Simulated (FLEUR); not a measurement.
# Magnetic state of HoP from several starts, part 2 of 3

Wanted: the moments of HoP and the energy of each order that was tried.

FLEUR MaX-R8.1; PBE with U = 6 eV on Ho f; all-electron FLAPW, Dirac cores, scalar-relativistic bands.

So far, largest spin moment in the muffin-tin sphere (μB): step 2 (order 1, typed as ferro +) 4.01.

### 3. Start 2: antiferro q=(0,1/2,1/2) +-

Another pattern of signs weighs the neighbour shells otherwise.

The cell is doubled to 4 atoms to hold this order. The mesh is halved along the doubled vector, so that both cells sample the same points. The k list default-1 (kpts.xml, not shown) is a Γ-centred 8×4×8 mesh.

Input file inp.xml:

```
<?xml version="1.0" encoding="UTF-8" standalone="no"?>
<fleurInput fleurInputVersion="0.39">
   <comment>
      HoP
   </comment>
   <calculationSetup>
      <cutoffs Kmax="3.68" Gmax="11.0" GmaxXC="11.0" numbands="0"/>
      <scfLoop itmax="130" minDistance="0.0001" maxIterBroyd="15" imix="Anderson" alpha="0.05" precondParam="0.0" spinf="2.0" sdNocoIR="T"/>
      <coreElectrons ctail="T" frcor="F" kcrel="0" coretail_lmax="0"/>
      <xcFunctional name="pbe" relativisticCorrections="F"/>
      <magnetism jspins="2"/>
      <soc l_soc="F" theta="0.0" phi="0.0" spav="F"/>
      <expertModes spex="0" secvar="F"/>
      <geometryOptimization l_f="F" forcealpha="1.0" forcemix="BFGS" epsdisp="0.00001" epsforce="0.00001"/>
      <ldaU l_linMix="F" mixParam="0.05" spinf="1.0"/>
   </calculationSetup>
   <cell>
      <bzIntegration valenceElectrons="52.0" mode="hist" fermiSmearingEnergy="0.00110248">
         <kPointListSelection listName="default-1"/>
         <xi:include xmlns:xi="http://www.w3.org/2001/XInclude" href="kpts.xml"> </xi:include>
      </bzIntegration>
      <xi:include xmlns:xi="http://www.w3.org/2001/XInclude" href="sym.xml"> </xi:include>
      <bulkLattice scale="1.0">
         <bravaisMatrix>
            <row-1>    0.0000000000000000     5.3101304101259998     5.3101304101259998</row-1>
            <row-2>   10.6202608202519997     0.0000000000000000    10.6202608202519997</row-2>
            <row-3>   10.6202608202519997     5.3101304101259998     5.3101304101259998</row-3>
         </bravaisMatrix>
      </bulkLattice>
   </cell>
   <atomSpecies>
      <species name="Holmium (H4.000" element="Ho" atomicNumber="67">
         <mtSphere radius="2.8" gridPoints="925" logIncrement="0.014"/>
         <atomicCutoffs lmax="10" lnonsphr="8"/>
         <electronConfig flipSpins="F">
            <coreConfig>(1s1/2) (2s1/2) (2p1/2) (2p3/2) (3s1/2) (3p1/2) (3p3/2) (4s1/2) (3d3/2) (3d5/2) (4p1/2) (4p3/2) (4d3/2) (4d5/2)</coreConfig>
            <valenceConfig>(5s1/2) (5p1/2) (5p3/2) (6s1/2) (4f5/2) (4f7/2)</valenceConfig>
            <stateOccupation state="(4f5/2)" spinUp="3.0" spinDown="1.7142857142857"/>
            <stateOccupation state="(4f7/2)" spinUp="4.0" spinDown="2.2857142857143"/>
         </electronConfig>
         <energyParameters s="6" p="6" d="5" f="4"/>
         <ldaU l="3" U="6.0" J="0.0" l_amf="F"/>
         <lo type="SCLO" l="0" n="5" eDeriv="0"/>
         <lo type="SCLO" l="1" n="5" eDeriv="0"/>
      </species>
      <species name="Holmium (H-4.000" element="Ho" atomicNumber="67">
         <mtSphere radius="2.8" gridPoints="925" logIncrement="0.014"/>
         <atomicCutoffs lmax="10" lnonsphr="8"/>
         <electronConfig flipSpins="F">
            <coreConfig>(1s1/2) (2s1/2) (2p1/2) (2p3/2) (3s1/2) (3p1/2) (3p3/2) (4s1/2) (3d3/2) (3d5/2) (4p1/2) (4p3/2) (4d3/2) (4d5/2)</coreConfig>
            <valenceConfig>(5s1/2) (5p1/2) (5p3/2) (6s1/2) (4f5/2) (4f7/2)</valenceConfig>
            <stateOccupation state="(4f5/2)" spinUp="1.7142857142857" spinDown="3.0"/>
            <stateOccupation state="(4f7/2)" spinUp="2.2857142857143" spinDown="4.0"/>
         </electronConfig>
         <energyParameters s="6" p="6" d="5" f="4"/>
         <ldaU l="3" U="6.0" J="0.0" l_amf="F"/>
         <lo type="SCLO" l="0" n="5" eDeriv="0"/>
         <lo type="SCLO" l="1" n="5" eDeriv="0"/>
      </species>
      <species name="Phosphorous (P)" element="P" atomicNumber="15">
         <mtSphere radius="2.04" gridPoints="675" logIncrement="0.017"/>
         <atomicCutoffs lmax="8" lnonsphr="6"/>
         <electronConfig flipSpins="F">
            <coreConfig>(1s1/2) (2s1/2) (2p1/2) (2p3/2)</coreConfig>
            <valenceConfig>(3s1/2) (3p1/2) (3p3/2)</valenceConfig>
            <stateOccupation state="(3p1/2)" spinUp="0.500000" spinDown="0.500000"/>
            <stateOccupation state="(3p3/2)" spinUp="1.000000" spinDown="1.000000"/>
         </electronConfig>
         <energyParameters s="3" p="3" d="3" f="4"/>
      </species>
   </atomSpecies>
   <atomGroups>
      <atomGroup species="Holmium (H4.000">
         <relPos label="                   1">.0000000000 .0000000000 .0000000000</relPos>
         <force calculate="T" relaxXYZ="TTT"/>
      </atomGroup>
      <atomGroup species="Holmium (H-4.000">
         <relPos label="                   2">.0000000000 1.000/2.000 .0000000000</relPos>
         <force calculate="T" relaxXYZ="TTT"/>
      </atomGroup>
      <atomGroup species="Phosphorous (P)">
         <relPos label="                   3">1.000/2.000 .0000000000 1.000/2.000</relPos>
         <force calculate="T" relaxXYZ="TTT"/>
      </atomGroup>
      <atomGroup species="Phosphorous (P)">
         <relPos label="                   4">1.000/2.000 1.000/2.000 1.000/2.000</relPos>
         <force calculate="T" relaxXYZ="TTT"/>
      </atomGroup>
   </atomGroups>
   <output dos="F" band="F" slice="F">
      <bandDOS minEnergy="-.5*Htr" maxEnergy="0.5*Htr" sigma="0.015" storeEVData="T"/>
      <plotting iplot="0" polar="F">
         <plot TwoD="T" vec1="  1.0  0.0  0.0" vec2="  0.0  1.0  0.0" vec3="  0.0  0.0  1.0" zero="  0.0  0.0  0.0" file="plot"/>
      </plotting>
      <moessbauerParams electricFieldGradient="F" isomerShift="F" coreHyperfine="F" valenceHyperfine="F"/>
   </output>
</fleurInput>
```

Input file crystal.txt:

```
HoP
&input film=F cartesian=F /
0.00000000000  2.81000000000  2.81000000000
5.62000000000  0.00000000000  5.62000000000
5.62000000000  2.81000000000  2.81000000000
1.8897261246
1.0 1.0 1.0

4
67 0.00000000000  0.00000000000  0.00000000000 : 4.000
67 0.00000000000  0.50000000000  0.00000000000 : -4.000
15 0.50000000000  0.00000000000  0.50000000000
15 0.50000000000  0.50000000000  0.50000000000

&kpt div1=8 div2=4 div3=8 gamma=T /
```

On the command line:

```bash
> OMP_NUM_THREADS=1 inpgen -f crystal.txt > inpgen.log  # inp.xml is then edited as shown
> OMP_NUM_THREADS=1 mpirun -n 4 fleur_MPI > fleur.log
```

Output:

```text
[banner, memory and clock lines left out]
Welcome to FLEUR        (www.flapw.de)
      MaX-Release 8.1          (www.max-centre.eu)

 ========== k-point set info ==========
 Selected k-point list: default-1
 k-point list type: mesh
 0 x 0 x 0
 Number of k points: 80

 ------------Calculation Setup---------------------------
 Number of PE/node        :            4
 Number of OMP-threads    :            1
 k-points in parallel     :            4
 pe's per k-point         :            1
 No of k-point loops      :           20
 Eigenvalue solver        :       lapack
 Number of basis functions:          540
 Approximate size of matrices (H+S) per k-point:         0.004 GB
 Iteration:     1   Distance:      56.11844040 me/bohr^3
 Iteration:     2   Distance:      49.35618122 me/bohr^3
 Iteration:     3   Distance:      47.15753165 me/bohr^3
 Iteration:     4   Distance:      59.41586889 me/bohr^3
 Iteration:     5   Distance:      28.24037089 me/bohr^3
 Iteration:     6   Distance:      23.04401799 me/bohr^3
 Iteration:     7   Distance:       4.46217309 me/bohr^3
 Iteration:     8   Distance:       4.49338607 me/bohr^3
 Iteration:     9   Distance:       3.56842004 me/bohr^3
 Iteration:    10   Distance:       3.21210903 me/bohr^3
 Iteration:    11   Distance:       2.68302791 me/bohr^3
 Iteration:    12   Distance:       2.33685272 me/bohr^3
 Iteration:    13   Distance:       2.00761436 me/bohr^3
 Iteration:    14   Distance:       2.00944166 me/bohr^3
 Iteration:    15   Distance:       2.00195455 me/bohr^3
 Iteration:    16   Distance:       1.94250712 me/bohr^3
 Iteration:    17   Distance:       1.43666369 me/bohr^3
 Iteration:    18   Distance:       0.48100429 me/bohr^3
 Iteration:    19   Distance:       0.49191792 me/bohr^3
 Iteration:    20   Distance:       0.02617737 me/bohr^3
 Iteration:    21   Distance:       0.03901417 me/bohr^3
 Iteration:    22   Distance:       0.02229794 me/bohr^3
 Iteration:    23   Distance:       0.00850949 me/bohr^3
 Iteration:    24   Distance:       0.00953256 me/bohr^3
 Iteration:    25   Distance:       0.00210351 me/bohr^3
 Iteration:    26   Distance:       0.00033309 me/bohr^3
 Iteration:    27   Distance:       0.00010389 me/bohr^3
 Iteration:    28   Distance:       0.00005297 me/bohr^3

 ********************************************************************
 Run finished successfully
 Stop message:
   all done
 ********************************************************************

--- out.xml (last complete iteration) ---
<iteration numberForCurrentRun="   28" overallNumber="   28">
         [... left out ...]
         <bandgap value="0.0000155403" units="eV"/>
         <sumValenceSingleParticleEnergies value="-9.6398009240" units="Htr"/>
         <FermiEnergy value="0.2841820246" units="Htr"/>
         <valenceDensity>
            <mtCharges spin="1">
               <mtCharge atomType="1" total="11.5976412" s="1.0985479" p="3.0479918" d="0.4532564" f="6.9926182"/>
               <mtCharge atomType="2" total="7.5807272" s="1.0932841" p="3.0368425" d="0.4082969" f="3.0371156"/>
               <mtCharge atomType="3" total="1.4755052" s="0.5657441" p="0.8987785" d="0.0099587" f="0.0008341"/>
               <mtCharge atomType="4" total="1.4651115" s="0.5644884" p="0.8891236" d="0.0104403" f="0.0008624"/>
            </mtCharges>
            <mtCharges spin="2">
               <mtCharge atomType="1" total="7.5807272" s="1.0932841" p="3.0368424" d="0.4082969" f="3.0371156"/>
               <mtCharge atomType="2" total="11.5976412" s="1.0985479" p="3.0479918" d="0.4532565" f="6.9926182"/>
               <mtCharge atomType="3" total="1.4651116" s="0.5644884" p="0.8891236" d="0.0104403" f="0.0008624"/>
               <mtCharge atomType="4" total="1.4755052" s="0.5657441" p="0.8987785" d="0.0099587" f="0.0008341"/>
            </mtCharges>
            <spinDependentCharge spin="1" total="26.0000000" interstitial="3.8810149" mtSpheres="22.1189851"/>
            <spinDependentCharge spin="2" total="26.0000000" interstitial="3.8810149" mtSpheres="22.1189851"/>
            <totalCharge value="52.0000000000"/>
         </valenceDensity>
         [... left out ...]
         <magneticMomentsInMTSpheres units="muBohr">
            <globalMagMoment atomType="1" vec="0.00000   0.00000   4.01691"/>
            <localMagMoment atomType="1" vec="0.00000   0.00000   4.01691"/>
            <globalMagMoment atomType="2" vec="0.00000   0.00000  -4.01691"/>
            <localMagMoment atomType="2" vec="0.00000   0.00000  -4.01691"/>
            <globalMagMoment atomType="3" vec="0.00000   0.00000   0.01039"/>
            <localMagMoment atomType="3" vec="0.00000   0.00000   0.01039"/>
            <globalMagMoment atomType="4" vec="0.00000   0.00000  -0.01039"/>
            <localMagMoment atomType="4" vec="0.00000   0.00000  -0.01039"/>
         </magneticMomentsInMTSpheres>
         [... left out ...]
         <totalEnergy value="   -25941.5259397502" units="Htr">
            <sumOfEigenvalues value="   -15882.9875683814">
               <coreElectrons value="-15873.3477674574"/>
               <valenceElectrons value="-9.6398009240"/>
            </sumOfEigenvalues>
            <densityCoulombPotentialIntegral value="-43590.9608463385"/>
            <densityEffectivePotentialIntegral value="-44361.9115154014"/>
            <chargeDenXCDenIntegral value="-590.1957953548"/>
            <FockExchangeEnergyValence value="0.0000000000"/>
            <FockExchangeEnergyCore value="0.0000000000"/>
         [... left out ...]
            <dftUCorrection value="-2.1965401422"/>
            <tkbTimesEntropy value="0.0000890701"/>
            <freeEnergy value="-25941.5260288203"/>
            <extrapolationTo0K value="-25941.5259842852"/>
         </totalEnergy>
         [... left out ...]
         <ldaUDensityMatrixConvergence>
            <distance spin="1" distance="0.000003"/>
            <distance spin="2" distance="0.000003"/>
         </ldaUDensityMatrixConvergence>
         <densityConvergence units="me/bohr^3">
            <chargeDensity spin="1" distance="0.0000346071"/>
            <chargeDensity spin="2" distance="0.0000349050"/>
            <overallChargeDensity distance="0.0000529722"/>
            <spinDensity distance="0.0000450108"/>
         </densityConvergence>
      </iteration>
```

It took 2.7 min on 4 MPI ranks of Intel Xeon Platinum 8375C at 2.90GHz (Ice Lake), shared host; peak memory 0.51 GiB.

Spin moment in the muffin-tin sphere by atom:

```tsv
atom	spin moment in the muffin-tin sphere (μB)
Ho1	4.02
Ho2	-4.02
P3	0.01
P4	-0.01
```

Read from the output:

```yaml
free_energy: -705904.8846 eV
program_s_band_gap_on_this_mesh_in_a_metal_only_a_level_spacing: 1.55e-5 eV
magnetization: 0 μB
final_state: antiferromagnetic
```

It lies 0.308 meV a seeded atom over the first start, and its largest moment is 4.02 μB against 4.01 μB.

### 4. Run 3 (antiferro q=(0,0,1/2) +-)

An opposed order shows whether neighbours prefer unlike signs.

This order needs a doubled cell of 4 atoms. The mesh is halved along the doubled vector, so that both cells sample the same points. The k list default-1 (kpts.xml, not shown) is a Γ-centred 8×8×4 mesh.

inp.xml: that of step 3 with these lines changed.

```diff
@@ -25,4 +25,4 @@
             <row-1>    0.0000000000000000     5.3101304101259998     5.3101304101259998</row-1>
-            <row-2>   10.6202608202519997     0.0000000000000000    10.6202608202519997</row-2>
-            <row-3>   10.6202608202519997     5.3101304101259998     5.3101304101259998</row-3>
+            <row-2>    5.3101304101259998     0.0000000000000000     5.3101304101259998</row-2>
+            <row-3>   10.6202608202519997    10.6202608202519997     0.0000000000000000</row-3>
          </bravaisMatrix>
@@ -77,3 +77,3 @@
       <atomGroup species="Holmium (H-4.000">
-         <relPos label="                   2">.0000000000 1.000/2.000 .0000000000</relPos>
+         <relPos label="                   2">.0000000000 .0000000000 1.000/2.000</relPos>
          <force calculate="T" relaxXYZ="TTT"/>
@@ -81,7 +81,4 @@
       <atomGroup species="Phosphorous (P)">
-         <relPos label="                   3">1.000/2.000 .0000000000 1.000/2.000</relPos>
-         <force calculate="T" relaxXYZ="TTT"/>
-      </atomGroup>
-      <atomGroup species="Phosphorous (P)">
-         <relPos label="                   4">1.000/2.000 1.000/2.000 1.000/2.000</relPos>
+         <relPos label="                   3">1.000/2.000 1.000/2.000 1.000/4.000</relPos>
+         <relPos label="                   4">1.000/2.000 1.000/2.000 -1.000/4.000</relPos>
          <force calculate="T" relaxXYZ="TTT"/>
```

Input file crystal.txt:

```
HoP
&input film=F cartesian=F /
0.00000000000  2.81000000000  2.81000000000
2.81000000000  0.00000000000  2.81000000000
5.62000000000  5.62000000000  0.00000000000
1.8897261246
1.0 1.0 1.0

4
67 0.00000000000  0.00000000000  0.00000000000 : 4.000
67 0.00000000000  0.00000000000  0.50000000000 : -4.000
15 0.50000000000  0.50000000000  0.25000000000
15 0.50000000000  0.50000000000  0.75000000000

&kpt div1=8 div2=8 div3=4 gamma=T /
```

Output:

```text
[banner, memory and clock lines left out]
Welcome to FLEUR        (www.flapw.de)
      MaX-Release 8.1          (www.max-centre.eu)

 ========== k-point set info ==========
 Selected k-point list: default-1
 k-point list type: mesh
 0 x 0 x 0
 Number of k points: 80

 [... set-up left out ...]
 Iteration:     1   Distance:      56.06752703 me/bohr^3
 Iteration:     2   Distance:      49.36536279 me/bohr^3
 Iteration:     3   Distance:      47.14080210 me/bohr^3
 Iteration:     4   Distance:      65.90088234 me/bohr^3
 Iteration:     5   Distance:      28.55501662 me/bohr^3
[...]
[... left out ...]
            <freeEnergy value="-25941.5260957733"/>
            <extrapolationTo0K value="-25941.5260505635"/>
         </totalEnergy>
         [... left out ...]
         <ldaUDensityMatrixConvergence>
            <distance spin="1" distance="0.000011"/>
            <distance spin="2" distance="0.000011"/>
         </ldaUDensityMatrixConvergence>
         <densityConvergence units="me/bohr^3">
            <chargeDensity spin="1" distance="0.0000586718"/>
            <chargeDensity spin="2" distance="0.0000605684"/>
            <overallChargeDensity distance="0.0000952102"/>
            <spinDensity distance="0.0000718111"/>
         </densityConvergence>
      </iteration>
```

Elapsed: 3.1 min, on 4 MPI ranks; peak memory 0.49 GiB.

Spin moment in the muffin-tin sphere by atom:

```tsv
atom	spin moment in the muffin-tin sphere (μB)
Ho1	4.03
Ho2	-4.03
P3	0.00
P4	0.00
```

Numbers from this step:

| Item | Value |
| --- | --- |
| free energy | -705904.8864 eV |
| program's band gap on this mesh (in a metal only a level spacing) | 0.001090 eV |
| magnetization | 0 μB |
| final state | antiferromagnetic |

It lies 0.603 meV a seeded atom under the first start, and its largest moment is 4.03 μB against 4.01 μB.

### 5. The states side by side

Free energies are divided by the number of seeded atoms, so that cells of unlike size compare. Wavevectors q in the names are fractions of the primitive cell's reciprocal vectors.

Orders:

```tsv
start	final state	typed order kept	energy over the lowest (meV a seeded atom)	largest sphere moment (μB)	net moment (μB a primitive cell)	mesh matched	CPU time (s)
ferro +	ferromagnetic	yes	0.6029	4.011	3.988	yes	96.08
antiferro q=(0,1/2,1/2) +-	antiferromagnetic	yes	0.9109	4.017	0	yes	646.8
antiferro q=(0,0,1/2) +-	antiferromagnetic	yes	0	4.026	0	yes	732.3
```

(Part 2 of 3 ends here.)

[Logs and program files are shortened in this print: banners, set-up blocks, solver, clock and traceback lines can be left out without a mark of their own.]

[Logs are printed without paths, hosts, clocks, repeated set-up lines and the standing remarks that a program may print on its own settings, such as how far it seeks lower states.]

[Hosts, paths, dates, database ids (printed as entryN), source tags and the programs' standing remarks are cut or masked in the printed files.]

[Where a cell is said to come from a database of computed structures, the database is the Materials Project.]
